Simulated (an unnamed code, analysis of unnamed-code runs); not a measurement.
# monolayer GeS with S_Ge

Question: what does S_Ge cost in monolayer GeS, which spin state does it take, and where do its states lie against the vacuum level? Model: a cell of 48 host atoms with 1 Ge taken out and 1 S put in, with vacuum above and below.

Main program and level: unnamed code; plane-wave PAW DFT, PBE; supercells relaxed in a periodic cell with vacuum, the primitive cell and the final single points with the Coulomb interaction cut along the normal.

## (1) The starting structure

The cell holds 48 atoms: 23 Ge and 25 S. Cell: a = 13.599 Å, b = 14.548 Å, c = 32.000 Å, α = 90.0°, β = 90.0°, γ = 90.0°. It derives from GeS (GeS monolayer (from Pnma)), repeated 3×4×1. Vacuum lies along c. Nearest the centre at fractional (0.501, 0.375, 0.540): S22 at 0.00 Å, S24 at 2.42 Å, S23 at 2.46 Å, S19 at 2.46 Å, S7 at 3.42 Å, S3 at 3.42 Å, Ge18 at 3.64 Å, Ge26 at 3.64 Å.

Structure file:

```xyz
48
Lattice="13.5986 0.0000 0.0000 0.0000 14.5475 0.0000 0.0000 0.0000 32.0000" Properties=species:S:1:pos:R:3
Ge    0.0187    0.0000   14.7132
Ge    2.2851    1.8184   17.2868
S     3.9249    3.6369   17.0557
S     1.6585    1.8184   14.9443
Ge    0.0187    3.6369   14.7132
Ge    2.2851    5.4553   17.2868
S     3.9249    7.2738   17.0557
S     1.6585    5.4553   14.9443
Ge    0.0187    7.2738   14.7132
Ge    2.2851    9.0922   17.2868
S     3.9249   10.9106   17.0557
S     1.6585    9.0922   14.9443
Ge    0.0187   10.9106   14.7132
Ge    2.2851   12.7291   17.2868
S     3.9249   14.5475   17.0557
S     1.6585   12.7291   14.9443
Ge    4.5516    0.0000   14.7132
Ge    6.8180    1.8184   17.2868
S     8.4578    3.6369   17.0557
S     6.1913    1.8184   14.9443
Ge    4.5516    3.6369   14.7132
S     6.8180    5.4553   17.2868
S     8.4578    7.2738   17.0557
S     6.1913    5.4553   14.9443
Ge    4.5516    7.2738   14.7132
Ge    6.8180    9.0922   17.2868
S     8.4578   10.9106   17.0557
S     6.1913    9.0922   14.9443
Ge    4.5516   10.9106   14.7132
Ge    6.8180   12.7291   17.2868
S     8.4578   14.5475   17.0557
S     6.1913   12.7291   14.9443
Ge    9.0844    0.0000   14.7132
Ge   11.3509    1.8184   17.2868
S    12.9907    3.6369   17.0557
S    10.7242    1.8184   14.9443
Ge    9.0844    3.6369   14.7132
Ge   11.3509    5.4553   17.2868
S    12.9907    7.2738   17.0557
S    10.7242    5.4553   14.9443
Ge    9.0844    7.2738   14.7132
Ge   11.3509    9.0922   17.2868
S    12.9907   10.9106   17.0557
S    10.7242    9.0922   14.9443
Ge    9.0844   10.9106   14.7132
Ge   11.3509   12.7291   17.2868
S    12.9907   14.5475   17.0557
S    10.7242   12.7291   14.9443
```

The cell's shortest repeat is 13.6 Å.

## (2) The perfect sheet

One layer is cut from the bulk crystal and relaxed, atoms and in-plane cell, with the Coulomb interaction cut along the normal so that the layer doesn't feel its images.

File cell/input.yaml:

```yaml
crystal:
  lattice:
    - [4.299, 0.0, 0.0]
    - [0.0, 3.646, 0.0]
    - [0.0, 0.0, 26.68104]
  atoms:
    - { symbol: Ge, position: [0.0, 0.0, 0.4497576] }
    - { symbol: Ge, position: [0.5, 0.5, 0.5502424] }
    - { symbol: S, position: [0.87, 1.0, 0.5390862] }
    - { symbol: S, position: [0.37, 0.5, 0.4609138] }
  periodic: [true, true, false]
basis:
  ecutwfc: 420
  xc_grid: 2
hamiltonian:
  xc: pbe
kpoints:
  mp_grid: { grid: [8, 9, 1] }
scf:
  occupations: { method: fermi_dirac, width: 0.02 }
  max_iter: 60
relax:
  f_tol: 0.005
  max_steps: 60
  cell: {}
output:
  forces: true
checkpoint:
  write: "../cell.run"
  compress: false
  write_wavefunctions: false
  write_every: 100000
```

On the command line:

```
> dft run input.yaml --threads 4 --pin off --max-ram 15073MiB --backend cpu --events-out ev --progress --plain --runs-dir out
```

Numbers of over 12 decimals in the logs are rounded to 6 here.

The program printed:

```text
[... repeated set-up lines and file paths are left out, and long positions are rounded to six places ...]
Warning: crystal.periodic: the lattice vector that does not repeat stood 0.000° off the slab's normal, 26.681 Å along it as the deck builds it. [...]
crystal.periodic: the lattice vector that does not repeat stood 0.000° off the slab's normal, 26.681 Å along it as the deck builds it. [...]
Engine: dft, aarch64-unknown-linux-gnu
Pseudopotentials: kind: paw
Pseudopotential: Ge, paw, valence charge 14, recommended cutoff 420 eV (normal), Ge.paw
Pseudopotential: S, paw, valence charge 6, recommended cutoff 420 eV (normal), S.paw
Functional definition: PBE
  parameter kappa = 0.804
  parameter beta = 0.066725
  exchange = pbe_x(kappa = kappa, mu = beta*pi^2/3)
  correlation = pbe_c(beta = beta)
Crystal: 4 atoms, lattice volume = 457.091 Å³
Basis set: ecut = 420 eV, 8971 PW (Γ), exchange–correlation on 60×50×400 points (8 copies of the dense FFT grid, shifted against one another)
Bands: 24, of which v1, the nominal top of the filled ones, is band 20 counted from 1 (19 counted from 0)
Symmetry: 4 space group operations
Space group: Pmn21 (ITA 31), of the structure as read, at distance tolerance 7.7e-5 Å
k-points: 25 of 72 (time reversal used)
Non-local potential: Ge, projectors of the file, l = 0: 2, l = 1: 2, l = 2: 3, l = 3: 1
Non-local potential: S, projectors of the file, l = 0: 2, l = 1: 2, l = 2: 2
PAW form: soft (Blöchl's): semilocal exchange-correlation on the pseudo side does not see the compensation charge
PAW one-centre angular grid: Ge, 590 points (default); XC on 64 Gauss nodes
PAW one-centre angular grid: S, 110 points (default); XC on 64 Gauss nodes
Initial density: superposition of atomic densities (neutral atoms: chi_scale 0, normalization atom), corrected by the library's trained network
Initial wavefunctions: pseudopotential atomic-orbital guess
Functional: x = pbe(κ = 0.804, μ = 0.219515), c = pbe(β = 0.066725)
SCF iter   1: F=—  HF=-10395.002781 eV  |F-HF|=—  |Δ(HF+E_count)|=         —  Δρ=9.89e-4  dr2=7.11e-3  ethr=1.77e-3  ⟨swp⟩=10.2  Hψ=3541  notcnv=0
preconditioner: auto → Resta (q_TF=auto, 1.818 Å⁻¹)  ε∞=1.8  [insulator: Δε(μ)=1.468 eV  Ē_g=8.692 eV  σ=0.020 eV  W_gap=1.00  n_scr=48 (ndim 8)  ℏωp=7.8 eV  f_vac=0.770  D(μ)=0.00/eV (n_scr^D=0)  ε∞_Penn≈1.8  vacuum switching on, ρ_ref=5.5e-3 e/Å³]
SCF iter   2: F=—  HF=-10395.001649 eV  |F-HF|=—  |Δ(HF+E_count)|=   1.13e-3  Δρ=4.28e-4  dr2=1.18e-3  ethr=1.78e-5  ⟨swp⟩=3.4  Hψ=1715  notcnv=0
SCF iter   3: F=—  HF=-10395.002082 eV  |F-HF|=—  |Δ(HF+E_count)|=   4.33e-4  Δρ=1.76e-4  dr2=2.43e-4  ethr=2.94e-6  ⟨swp⟩=2.9  Hψ=1332  notcnv=0
[...]
relax step   5: F+E_penalty+E_count = -10395.03490573 eV  Δ(F+E_penalty+E_count) = -3.750e-4 eV  max|allowed force component| = 3.954e-2 eV/Å  Δτ_max = 0.0041 Å  P = -0.054 N/m  Ω = 476.738 Å³  energy of the carried Pulay correction = -4.218e-4 eV  fix = [c, alpha, beta]  reactions: c -0.000 N/m  (6 SCF iters, dr2 threshold 7.92e-9 eV, accepted)
[...]
relax step   8: F+E_penalty+E_count = -10395.03644217 eV  Δ(F+E_penalty+E_count) = -7.433e-4 eV  max|allowed force component| = 2.512e-3 eV/Å  Δτ_max = 0.0000 Å  P = +0.010 N/m  Ω = 480.752 Å³  fix = [c, alpha, beta]  reactions: c +0.000 N/m  stress off target by 1.72e-2 N/m on what of the cell is left free  SCF on the basis re-selected at this cell (its energy is not comparable with the rows above)  (8 SCF iters)
basis re-selected at this cell: Δ(F+E_penalty+E_count) = -7.433e-4 eV, ΔP = +0.008 N/m vs the last step (what re-selecting the basis moved, of the pressure what is left beyond the Pulay correction that the steps carried, after the strain that the cell walked [...]
SCF converged after 8 iterations
Free energy (F): -10395.036442 eV
Harris-Foulkes:  -10395.036442 eV  (|F-HF|=1.07e-9)
Internal energy: -10395.036442 eV  (E = F + TS)
E sigma→0 (E₀):  -10395.036442 eV
Fermi energy:    -4.213164 eV
--- Per-component energies (eV) ---
  E_band       = -791.800309
  E_kinetic    = 430.398125
  E_local      = -56169.400309  (includes V_loc(G=0)·N_el)
  E_nonlocal   = 885.690739
  E_hartree    = 27490.105391
  E_xc         = -343.464636
  E_vxc        = -300.924439  (∫ρ·V_xc dr)
  E_paw        = -5230.591213  (= ΣΔE_a)
  E_vpaw       = -617.775726  (= ΣTr[D̂ρ^β])
  E_aug_tail   = 0.000635  (compensation charges beyond the density's cutoff)
  E_ewald      = 22542.224826
  E_smearing   = -0.000000  (= −TS)
  E_closure    = -0.000000  (closes the sum)
  Σ components = -10395.036442   (vs F -10395.036442, Δ=0.00e0)
--- Forces (eV/Å), atoms counted from 1 ---
  atom   1  Ge    -0.00176813    -0.00000000     0.00251224
  atom   2  Ge    -0.00176813    -0.00000000    -0.00251224
  atom   3  S      0.00176849     0.00000000    -0.00053181
  atom   4  S      0.00176849     0.00000000     0.00053181
  max |Σ_I F_I| component: 7.15e-7 eV/Å
--- 2D stress c σ (N/m, compression-positive) ---
        0.017219      -0.000000      -0.000000
       -0.000000       0.002075      -0.000000
       -0.000000      -0.000000       0.000000
  P = ½ c Tr σ = 0.0096 N/m
--- Relaxed structure (7 steps of the walk, 7 accepted, 1 SCFs on fresh bases) ---
  F+E_penalty+E_count = -10395.03644217 eV   max|allowed force component| = 2.512e-3 eV/Å   (the final SCF, on the basis selected at the relaxed cell)
  cell:  # Å, volume = 480.7524 Å³
    - [4.532876, 3.7157654175291936e-17, 0]
    - [3.151356295024759e-17, 3.636882, 0]
    - [0, 0, 29.162077936384]
  atoms:
    - { symbol: Ge, position: [0.004123, 8.0968026197120115e-19, 0.413336] }
    - { symbol: Ge, position: [0.504123, 0.500000, 0.501587] }
    - { symbol: S, position: [0.865877, 1.000000, 0.493661] }
    - { symbol: S, position: [0.365877, 0.500000, 0.421262] }
```

Wall time 40 s (4 threads of Arm Neoverse V2, shared host); peak memory 0.77 GiB; 2.5 min of CPU time.

The in-plane vectors went from 4.299 and 3.646 Å, as in the bulk, to 4.533 and 3.637 Å; the layer is 2.57 Å thick between its outer atoms.

## (3) Does the sheet stay flat and symmetric?

The defect-free supercell is relaxed from atoms displaced by 0.08 Å at random. A buckling or a charge-density wave of the sheet itself would otherwise be counted to the defect.

File pristine.relax/input.yaml:

```yaml
crystal:
  lattice:
    - [13.5986275512, 0.0, 0.0]
    - [0.0, 14.547526135, 0.0]
    - [0.0, 0.0, 15.0]
  atoms:
    - { symbol: Ge, position: [0.0013744851, 0.0, 0.4142139947] }
    - { symbol: Ge, position: [0.1680411517, 0.125, 0.5857860053] }
    - { symbol: S, position: [0.2886255149, 0.25, 0.570376991] }
    - { symbol: S, position: [0.1219588483, 0.125, 0.429623009] }
[... 38 atom lines left out ...]
    - { symbol: S, position: [0.9552921816, 0.75, 0.570376991] }
    - { symbol: S, position: [0.7886255149, 0.625, 0.429623009] }
    - { symbol: Ge, position: [0.6680411517, 0.75, 0.4142139947] }
    - { symbol: Ge, position: [0.8347078184, 0.875, 0.5857860053] }
    - { symbol: S, position: [0.9552921816, 1.0, 0.570376991] }
    - { symbol: S, position: [0.7886255149, 0.875, 0.429623009] }
basis:
  ecutwfc: 420
  xc_grid: 2
hamiltonian:
  xc: pbe
kpoints:
  mp_grid: { grid: [1, 1, 1] }
scf:
  occupations: { method: fermi_dirac, width: 0.01 }
  max_iter: 60
output:
  forces: true
relax:
  f_tol: 0.015
  max_steps: 100
  random_displacement: { amplitude: 0.08, seed: 2793 }
```

The program printed:

```text
[...]
Crystal: 48 atoms, lattice volume = 2967.396 Å³
Basis set: ecut = 420 eV, 58043 PW (Γ), exchange–correlation on 192×200×216 points (8 copies of the dense FFT grid, shifted against one another)
Bands: 288, of which v1, the nominal top of the filled ones, is band 240 counted from 1 (239 counted from 0)
Symmetry: 1 space group operations
k-points: 1
[...]
SCF iter   1: F=—  HF=-124739.003809 eV  |F-HF|=—  |Δ(HF+E_count)|=         —  Δρ=1.37e-3  dr2=9.98e-2  ethr=1.77e-3  ⟨swp⟩=7.0  Hψ=1161  notcnv=0
[...]
SCF iter   7: F=-124738.997995 eV  HF=-124738.997997 eV  |F-HF|=1.90e-6  |Δ(HF+E_count)|=   1.97e-8  Δρ=8.25e-6  dr2=5.02e-6  ethr=1.17e-9  ⟨swp⟩=4.0  Hψ=889  notcnv=0
SCF 1 converged in 7 iterations: F = -124738.997995 eV  dr2 = 5.02e-6
[...]
- { symbol: Ge, position: [0.168031, 0.374848, 0.585037] }
    - { symbol: S, position: [0.288813, 0.499936, 0.571570] }
    - { symbol: S, position: [0.122232, 0.374804, 0.428517] }
    - { symbol: Ge, position: [0.001192, 0.499819, 0.415182] }
    - { symbol: Ge, position: [0.167838, 0.624939, 0.584961] }
    - { symbol: S, position: [0.288821, 0.749899, 0.571626] }
    - { symbol: S, position: [0.122044, 0.624919, 0.428424] }
    - { symbol: Ge, position: [0.001077, 0.749959, 0.415255] }
    - { symbol: Ge, position: [0.168047, 0.874897, 0.585223] }
    - { symbol: S, position: [0.289132, 0.999768, 0.571616] }
    - { symbol: S, position: [0.122029, 0.874937, 0.428727] }
[...]
- { symbol: Ge, position: [0.667890, 0.499868, 0.415331] }
    - { symbol: Ge, position: [0.834690, 0.624858, 0.585335] }
    - { symbol: S, position: [0.955506, 0.749909, 0.571852] }
    - { symbol: S, position: [0.788926, 0.624743, 0.428792] }
    - { symbol: Ge, position: [0.668014, 0.749754, 0.415270] }
    - { symbol: Ge, position: [0.834478, 0.874936, 0.585213] }
    - { symbol: S, position: [0.955325, 0.999988, 0.571831] }
    - { symbol: S, position: [0.788787, 0.874874, 0.428648] }
[key lines of the parts left out:]
SCF converged after 7 iterations
Free energy (F): -124740.103196 eV
Fermi energy:    -0.072824 eV
```

It took 58 s on 4 threads; peak memory 2.7 GiB; 3.7 min of CPU time.

At the zone centre alone the symmetric supercell lies within 8 meV an atom of the primitive cell's dense mesh.

It ends 0.009 eV below the symmetric cell, so the symmetric sheet is kept as the host.

## (4) Band edges against the vacuum level

With the interaction cut along the normal, the potential far from the sheet is the zero of energy, so band edges and defect states of different cells share one scale, as long as a cell has no dipole along the normal.

File host/input.yaml:

```yaml
crystal:
  lattice:
    - [4.5328758504, 0.0, 0.0]
    - [0.0, 3.6368815337, 0.0]
    - [0.0, 0.0, 32.0]
  atoms:
    - { symbol: Ge, position: [0.0041234552, 0.0, 0.45978781] }
    - { symbol: Ge, position: [0.5041234552, 0.5, 0.54021219] }
    - { symbol: S, position: [0.8658765448, 1.0, 0.5329892145] }
    - { symbol: S, position: [0.3658765448, 0.5, 0.4670107855] }
  periodic: [true, true, false]
basis:
  ecutwfc: 420
  xc_grid: 2
hamiltonian:
  xc: pbe
kpoints:
  mp_grid: { grid: [3, 4, 1] }
  band_path: { path: [VBM, CBM], npoints: 1 }
scf:
  occupations: { method: fixed }
  max_iter: 60
output:
  forces: true
  eigenvalues: true
  write_potential: true
  volumetric_format: npy
```

The program printed:

```text
[...]
Crystal: 4 atoms, lattice volume = 527.537 Å³
Basis set: ecut = 420 eV, 10325 PW (Γ), exchange–correlation on 64×50×432 points (8 copies of the dense FFT grid, shifted against one another)
Bands: 24, of which v1, the nominal top of the filled ones, is band 20 counted from 1 (19 counted from 0)
Symmetry: 4 space group operations
[...]
k-points: 6 of 12 (time reversal used)
[...]
SCF iter   1: F=—  HF=-10395.007122 eV  |F-HF|=—  |Δ(HF+E_count)|=         —  Δρ=9.40e-4  dr2=6.60e-3  ethr=1.77e-3  ⟨swp⟩=6.5  Hψ=624  notcnv=0  defer=12
[...]
SCF iter   7: F=-10395.007847 eV  HF=-10395.007847 eV  |F-HF|=1.27e-8  |Δ(HF+E_count)|=   3.00e-7  Δρ=1.62e-6  dr2=1.38e-8  ethr=2.50e-10  ⟨swp⟩=20.7  Hψ=1529  notcnv=0
SCF 1 converged in 7 iterations: F = -10395.007847 eV  dr2 = 1.38e-8
[...]
NSCF: frozen V_eff on 16 k-points
[...]
SCF converged after 7 iterations
Free energy (F): -10395.007847 eV
[...]
Internal energy: -10395.007847 eV  (E = F + TS)
E sigma→0 (E₀):  -10395.007847 eV
Fermi energy:    -5.106925 eV
[...]
--- Forces (eV/Å), atoms counted from 1 ---
  atom   1  Ge     0.01026215    -0.00000000     0.00645260
  atom   2  Ge     0.01026215    -0.00000000    -0.00645260
  atom   3  S     -0.01025251     0.00000000     0.03987137
  atom   4  S     -0.01025251     0.00000000    -0.03987137
  max |Σ_I F_I| component: 1.93e-5 eV/Å
--- Band table (eV; the first three rows and the last of 6) ---
[...]
[... further k-points left out ...]
```

The job ended after 13 s (4 threads; peak memory 0.69 GiB).

The band edges were searched for over the zone, on the density of this mesh. The valence top lies 5.11 eV and the conduction bottom 3.34 eV below the vacuum level: a gap of 1.77 eV.

(Continued in part 2 of 2.)

[Logs are printed without paths, hosts, clocks, repeated set-up lines and the standing remarks that a program may print on its own settings, such as how far it seeks lower states.]

[Hosts, paths, dates, database ids (printed as entryN), source tags and the programs' standing remarks are cut or masked in the printed files.]

[Maps of the electrostatic potential energy from the unnamed code leave out the sawtooth potential of an applied field or a dipole correction, so their vacuum need not be flat.]
